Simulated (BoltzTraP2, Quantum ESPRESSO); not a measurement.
**ZnS: band edges, effective masses and transport**

Wanted: the gap, valleys, effective masses and constant-relaxation-time transport of ZnS.

Calculated with Quantum ESPRESSO 7.5; DFT PBEsol, scalar-relativistic, plane waves, PseudoDojo norm-conserving pseudopotentials.

**What experiment says.**

For ZnS, zincblende (literature value, sample not described, 19 K), “Electronic, vibrational, and thermodynamic properties of ZnS (zincblende and rocksalt structure)” (2009, arxiv:0911.5022) quotes earlier work: band gap (direct gap E0 at Gamma) 3.85 eV [literature value at 19 K; includes electron-phonon renormalization, which the paper puts …].

The database entry behind the starting cell differs from later determinations by our own check (about 0.1 % short), so it need not match the best structure at ambient conditions.

### Step 1. The starting structure

It takes space group F-43m (No. 216, cubic). Conventional cell: a = 5.404 Å, b = 5.404 Å, c = 5.404 Å, α = 90.00°, β = 90.00°, γ = 90.00°. Zn has 4 S at 2.34 Å nearest. Nearest to S lie 4 Zn at 2.34 Å. Farther neighbours and most contacts between anions are not listed.

### Step 2. A first look on a coarse mesh

A cheap first run: it tells metal from semiconductor and sets the mesh and the occupations of what follows.

Contents of probe.in:

```
&control
   calculation = 'scf'
   prefix = 'x'
   outdir = './tmp'
   pseudo_dir = './pseudo'
   tprnfor = .true.
   tstress = .true.
   verbosity = 'high'
/
&system
   ibrav = 0
   nat = 2
   ntyp = 2
   ecutwfc = 84.0
   occupations = 'smearing'
   smearing = 'gaussian'
   degauss = 0.01
/
&electrons
   conv_thr = 1.0d-07
   mixing_beta = 0.7
   electron_maxstep = 100
/
ATOMIC_SPECIES
 Zn     65.3800  Zn.upf
 S      32.0600  S.upf
CELL_PARAMETERS angstrom
     0.000000000    2.702000000    2.702000000
     2.702000000    0.000000000    2.702000000
     2.702000000    2.702000000    0.000000000
ATOMIC_POSITIONS crystal
 Zn     0.750000000   0.750000000   0.750000000
 S      0.000000000   0.000000000   0.000000000
K_POINTS automatic
 6 6 6 0 0 0
```

Launch:

```bash
OMP_NUM_THREADS=1 mpirun -n 8 pw.x -nk 8 -in probe.in > probe.out
```

The log of the run:

```text
Program PWSCF v.7.5

     This program is part of the open-source Quantum ESPRESSO suite
     for quantum simulation of materials; please cite
         "P. Giannozzi et al., J. Phys.:Condens. Matter 21 395502 (2009);
         "P. Giannozzi et al., J. Phys.:Condens. Matter 29 465901 (2017);
         "P. Giannozzi et al., J. Chem. Phys. 152 154105 (2020);
     in publications or presentations arising from this work. More details at

     Message from routine setup:
     using ibrav=0 with symmetry is DISCOURAGED, use correct ibrav instead

     G-vector sticks info
     --------------------
     sticks:   dense  smooth     PW     G-vecs:    dense   smooth      PW
     Sum        1201    1201    361                27581    27581    4477

     Using Slab Decomposition

     bravais-lattice index     =            0
     lattice parameter (alat)  =       7.2210  a.u.
     unit-cell volume          =     266.2457 (a.u.)^3
     number of atoms/cell      =            2
     number of atomic types    =            2
     number of electrons       =        26.00
     number of Kohn-Sham states=           17
     kinetic-energy cutoff     =      84.0000  Ry
     charge density cutoff     =     336.0000  Ry
     scf convergence threshold =      1.0E-07
     mixing beta               =       0.7000
     number of iterations used =            8  plain     mixing
     Exchange-correlation= PBESOL
                           (   1   4  10   8   0   0   0)

     celldm(1)=   7.221031  celldm(2)=   0.000000  celldm(3)=   0.000000
     celldm(4)=   0.000000  celldm(5)=   0.000000  celldm(6)=   0.000000

     crystal axes: (cart. coord. in units of alat)
               a(1) = (   0.000000   0.707107   0.707107 )
               a(2) = (   0.707107   0.000000   0.707107 )
               a(3) = (   0.707107   0.707107   0.000000 )

     reciprocal axes: (cart. coord. in units 2 pi/alat)
               b(1) = ( -0.707107  0.707107  0.707107 )
               b(2) = (  0.707107 -0.707107  0.707107 )
               b(3) = (  0.707107  0.707107 -0.707107 )

     PseudoPot. # 1 for Zn read from file:
     ./pseudo/Zn.upf
     Pseudo is Norm-conserving + core correction, Zval = 20.0
     Using radial grid of 1312 points,  6 beta functions with:
                l(1) =   0
                l(2) =   0
                l(3) =   1
                l(4) =   1
                l(5) =   2
                l(6) =   2

     PseudoPot. # 2 for S  read from file:
     ./pseudo/S.upf
     Pseudo is Norm-conserving + core correction, Zval =  6.0
     Using radial grid of 1146 points,  6 beta functions with:
                l(1) =   0
                l(2) =   0
                l(3) =   1
                l(4) =   1
                l(5) =   2
                l(6) =   2

     atomic species   valence    mass     pseudopotential
     Zn               20.00    65.38000     Zn( 1.00)
     S                 6.00    32.06000     S ( 1.00)

     24 Sym. Ops. (no inversion) found

                                    s                        frac. trans.

      isym =  1     identity

 cryst.   s( 1) = (     1          0          0      )
                  (     0          1          0      )
                  (     0          0          1      )

 cart.    s( 1) = (  1.0000000 -0.0000000  0.0000000 )
                  ( -0.0000000  1.0000000  0.0000000 )
                  ( -0.0000000  0.0000000  1.0000000 )

      isym =  2     180 deg rotation - cart. axis [0,0,1]

 cryst.   s( 2) = (     0          1         -1      )
                  (     1          0         -1      )
                  (     0          0         -1      )

 cart.    s( 2) = ( -1.0000000  0.0000000  0.0000000 )
                  (  0.0000000 -1.0000000  0.0000000 )
                  (  0.0000000 -0.0000000  1.0000000 )

      isym =  3     180 deg rotation - cart. axis [0,1,0]

 cryst.   s( 3) = (     0         -1          1      )
                  (     0         -1          0      )
                  (     1         -1          0      )

 cart.    s( 3) = ( -1.0000000 -0.0000000 -0.0000000 )
                  (  0.0000000  1.0000000 -0.0000000 )
                  (  0.0000000  0.0000000 -1.0000000 )

      isym =  4     180 deg rotation - cart. axis [1,0,0]

 cryst.   s( 4) = (    -1          0          0      )
                  (    -1          0          1      )
                  (    -1          1          0      )

 cart.    s( 4) = (  1.0000000  0.0000000 -0.0000000 )
                  ( -0.0000000 -1.0000000 -0.0000000 )
                  ( -0.0000000 -0.0000000 -1.0000000 )

      isym =  5     120 deg rotation - cart. axis [-1,-1,-1]

 cryst.   s( 5) = (     0          0          1      )
[...]
cart.    s( 5) = (  0.0000000  1.0000000 -0.0000000 )
[...]
isym =  6     120 deg rotation - cart. axis [-1,1,1]

 cryst.   s( 6) = (     1         -1          0      )
[...]
cart.    s( 6) = ( -0.0000000 -1.0000000 -0.0000000 )
[...]
isym =  7     120 deg rotation - cart. axis [1,1,-1]

 cryst.   s( 7) = (    -1          1          0      )
[...]
cart.    s( 7) = ( -0.0000000  1.0000000  0.0000000 )
[...]
isym =  8     120 deg rotation - cart. axis [1,-1,1]

 cryst.   s( 8) = (     0          0         -1      )
[...]
cart.    s( 8) = (  0.0000000 -1.0000000  0.0000000 )
[...]
isym =  9     120 deg rotation - cart. axis [1,1,1]

 cryst.   s( 9) = (     0          1          0      )
[...]
cart.    s( 9) = ( -0.0000000  0.0000000  1.0000000 )
[...]
isym = 10     120 deg rotation - cart. axis [-1,1,-1]

 cryst.   s(10) = (    -1          0          1      )
[...]
cart.    s(10) = (  0.0000000 -0.0000000  1.0000000 )
[...]
isym = 11     120 deg rotation - cart. axis [1,-1,-1]

 cryst.   s(11) = (     1          0         -1      )
[...]
cart.    s(11) = (  0.0000000  0.0000000 -1.0000000 )
[...]
isym = 12     120 deg rotation - cart. axis [-1,-1,1]

 cryst.   s(12) = (     0         -1          0      )
[...]
cart.    s(12) = ( -0.0000000 -0.0000000 -1.0000000 )
[...]
isym = 13     inv. 180 deg rotation - cart. axis [1,1,0]

 cryst.   s(13) = (     1          0         -1      )
[...]
cart.    s(13) = (  0.0000000 -1.0000000  0.0000000 )
[...]
1.0000   1.0000   1.0000   1.0000   1.0000   0.0000   0.0000   0.0000
     0.0000

          k = 0.2357 0.2357-0.2357 (  3464 PWs)   bands (ev):

  -117.3850 -71.7055 -71.7054 -71.7054  -5.2675   0.9333   0.9333   0.9951
     1.3485   1.3485   3.2724   6.5279   6.5279  10.5276  14.1321  14.1321
    14.8918

     occupation numbers
     1.0000   1.0000   1.0000   1.0000   1.0000   1.0000   1.0000   1.0000
     1.0000   1.0000   1.0000   1.0000   1.0000   0.0000   0.0000   0.0000
     0.0000

          k =-0.3536-0.3536 0.3536 (  3444 PWs)   bands (ev):

  -117.3850 -71.7056 -71.7054 -71.7054  -4.9959   0.9540   0.9540   1.3672
     1.3672   1.5394   1.8538   6.3342   6.3342  10.3987  14.0102  14.0102
    15.9001

     occupation numbers
     1.0000   1.0000   1.0000   1.0000   1.0000   1.0000   1.0000   1.0000
     1.0000   1.0000   1.0000   1.0000   1.0000   0.0000   0.0000   0.0000
     0.0000

          k = 0.2357 0.0000-0.0000 (  3479 PWs)   bands (ev):

[...]
14.5536

     occupation numbers
[...]
0.0000

          k = 0.3536 0.1179-0.1179 (  3486 PWs)   bands (ev):

[...]
15.1862

     occupation numbers
[...]
0.0000

          k =-0.2357-0.4714 0.4714 (  3455 PWs)   bands (ev):

[...]
15.4707

     occupation numbers
[...]
0.0000

          k =-0.1179-0.3536 0.3536 (  3461 PWs)   bands (ev):

[...]
15.0915

     occupation numbers
[...]
0.0000

          k = 0.0000-0.2357 0.2357 (  3475 PWs)   bands (ev):

[...]
occupation numbers
[...]
k = 0.4714 0.0000-0.0000 (  3463 PWs)   bands (ev):

[...]
occupation numbers
[...]
k =-0.1179-0.5893 0.5893 (  3448 PWs)   bands (ev):

[...]
occupation numbers
[...]
k =-0.0000-0.4714 0.4714 (  3468 PWs)   bands (ev):

[...]
occupation numbers
[...]
k =-0.7071 0.0000 0.0000 (  3442 PWs)   bands (ev):

[...]
19.0529

     occupation numbers
[...]
0.0000

          k =-0.2357-0.4714 0.7071 (  3470 PWs)   bands (ev):

[...]
16.7124

     occupation numbers
[...]
0.0000

          k =-0.1179-0.3536 0.5893 (  3460 PWs)   bands (ev):

  -117.3850 -71.7056 -71.7055 -71.7055  -4.7580   0.9690   1.0592   1.2830
     1.3262   1.6526   2.4751   4.3580   5.3032  12.4566  13.0005  14.7048
    16.5138

     occupation numbers
     1.0000   1.0000   1.0000   1.0000   1.0000   1.0000   1.0000   1.0000
     1.0000   1.0000   1.0000   1.0000   1.0000   0.0000   0.0000   0.0000
     0.0000

          k =-0.7071 0.2357 0.0000 (  3442 PWs)   bands (ev):

  -117.3850 -71.7056 -71.7055 -71.7055  -4.6735   0.9240   1.1332   1.2201
     1.3596   1.6946   2.5846   4.5432   4.5741  11.9031  12.4693  16.0786
    16.0859

     occupation numbers
     1.0000   1.0000   1.0000   1.0000   1.0000   1.0000   1.0000   1.0000
     1.0000   1.0000   1.0000   1.0000   1.0000   0.0000   0.0000   0.0000
     0.0000

     the Fermi energy is     8.4545 ev

!    total energy              =    -439.98582270 Ry
     estimated scf accuracy    <       0.00000003 Ry
     smearing contrib. (-TS)   =      -0.00000000 Ry
     internal energy E=F+TS    =    -439.98582270 Ry

     The total energy is F=E-TS. E is the sum of the following terms:
     one-electron contribution =    -358.91438587 Ry
     hartree contribution      =     184.34060304 Ry
     xc contribution           =     -50.81672707 Ry
     ewald contribution        =    -214.59531280 Ry

     convergence has been achieved in   7 iterations

     Forces acting on atoms (cartesian axes, Ry/au):

     atom    1 type  1   force =     0.00000000    0.00000000   -0.00000000
     atom    2 type  2   force =    -0.00000000   -0.00000000    0.00000000
     The non-local contrib.  to forces
     atom    1 type  1   force =    -0.00000000   -0.00000000    0.00000000
     atom    2 type  2   force =     0.00000000    0.00000000    0.00000000
     The ionic contribution  to forces
     atom    1 type  1   force =    -0.00000000    0.00000000    0.00000000
     atom    2 type  2   force =     0.00000000    0.00000000    0.00000000
     The local contribution  to forces
     atom    1 type  1   force =    -0.00000000   -0.00000000   -0.00000000
     atom    2 type  2   force =     0.00000000   -0.00000000    0.00000000
     The core correction contribution to forces
     atom    1 type  1   force =    -0.00000000   -0.00000000   -0.00000000
     atom    2 type  2   force =     0.00000000    0.00000000    0.00000000
     The Hubbard contrib.    to forces
     atom    1 type  1   force =     0.00000000    0.00000000    0.00000000
     atom    2 type  2   force =     0.00000000    0.00000000    0.00000000
     The SCF correction term to forces
     atom    1 type  1   force =    -0.00000000   -0.00000000    0.00000000
     atom    2 type  2   force =    -0.00000000    0.00000000   -0.00000000

     Total force =     0.000000     Total SCF correction =     0.000000

     Computing stress (Cartesian axis) and pressure

          total   stress  (Ry/bohr**3)                   (kbar)     P=      -18.95
  -0.00012884  -0.00000000   0.00000000          -18.95       -0.00        0.00
  -0.00000000  -0.00012884  -0.00000000           -0.00      -18.95       -0.00
   0.00000000  -0.00000000  -0.00012884            0.00       -0.00      -18.95

     kinetic stress (kbar)  70863.91      0.00     -0.00
                                0.00  70863.91     -0.00
                               -0.00     -0.00  70863.91

     local   stress (kbar) -23014.92     -0.00     -0.00
                               -0.00 -23014.92     -0.00
                               -0.00     -0.00 -23014.92

     nonloc. stress (kbar) -33842.89     -0.00     -0.00
                               -0.00 -33842.89      0.00
                               -0.00      0.00 -33842.89

     hartree stress (kbar)  33950.39      0.00      0.00
                                0.00  33950.39     -0.00
                                0.00     -0.00  33950.39

     exc-cor stress (kbar)  -3258.35      0.00     -0.00
                                0.00  -3258.35     -0.00
                               -0.00     -0.00  -3258.35

     corecor stress (kbar)  -5194.63     -0.00     -0.00
                               -0.00  -5194.63     -0.00
                               -0.00     -0.00  -5194.63

     ewald   stress (kbar) -39522.46      0.00      0.00
                                0.00 -39522.46      0.00
                                0.00      0.00 -39522.46

     hubbard stress (kbar)      0.00      0.00      0.00
                                0.00      0.00      0.00
                                0.00      0.00      0.00

     DFT-D   stress (kbar)      0.00      0.00      0.00
[...]
XDM     stress (kbar)      0.00      0.00      0.00
[...]
dft-nl  stress (kbar)      0.00      0.00      0.00
                                0.00      0.00      0.00
                                0.00      0.00      0.00

     TS-vdW  stress (kbar)      0.00      0.00      0.00
                                0.00      0.00      0.00
                                0.00      0.00      0.00

     MDB     stress (kbar)      0.00      0.00      0.00
                                0.00      0.00      0.00
                                0.00      0.00      0.00

     3D-RISM stress (kbar)      0.00      0.00      0.00
                                0.00      0.00      0.00
                                0.00      0.00      0.00

     Writing all to output data dir ./tmp/x.save/ :
     XML data file, charge density, pseudopotentials, collected wavefunctions

   JOB DONE.
```

It took 2.9 s on 8 MPI ranks of Arm Neoverse V2, shared host; peak memory 0.08 GiB; 22 s of CPU time.

This step gave:

```yaml
free_energy: -5986.3121 eV
energy_per_atom: -2993.1560 eV
volume_per_atom: 19.73 Å³
pressure: -1.895 GPa
gap_on_the_ground_state_mesh: 1.975 eV
```

The cell starts stretched (-1.9 GPa), and the mesh shows a gap of 1.97 eV.

(Part 1 of 5 ends here.)

[Launcher and loader lines and one remark on files are left out of these logs.]

[Logs are printed without paths, hosts, clocks, repeated set-up lines and the standing remarks that a program may print on its own settings, such as how far it seeks lower states.]

[Hosts, paths, dates, database ids (printed as entryN), source tags and the programs' standing remarks are cut or masked in the printed files.]
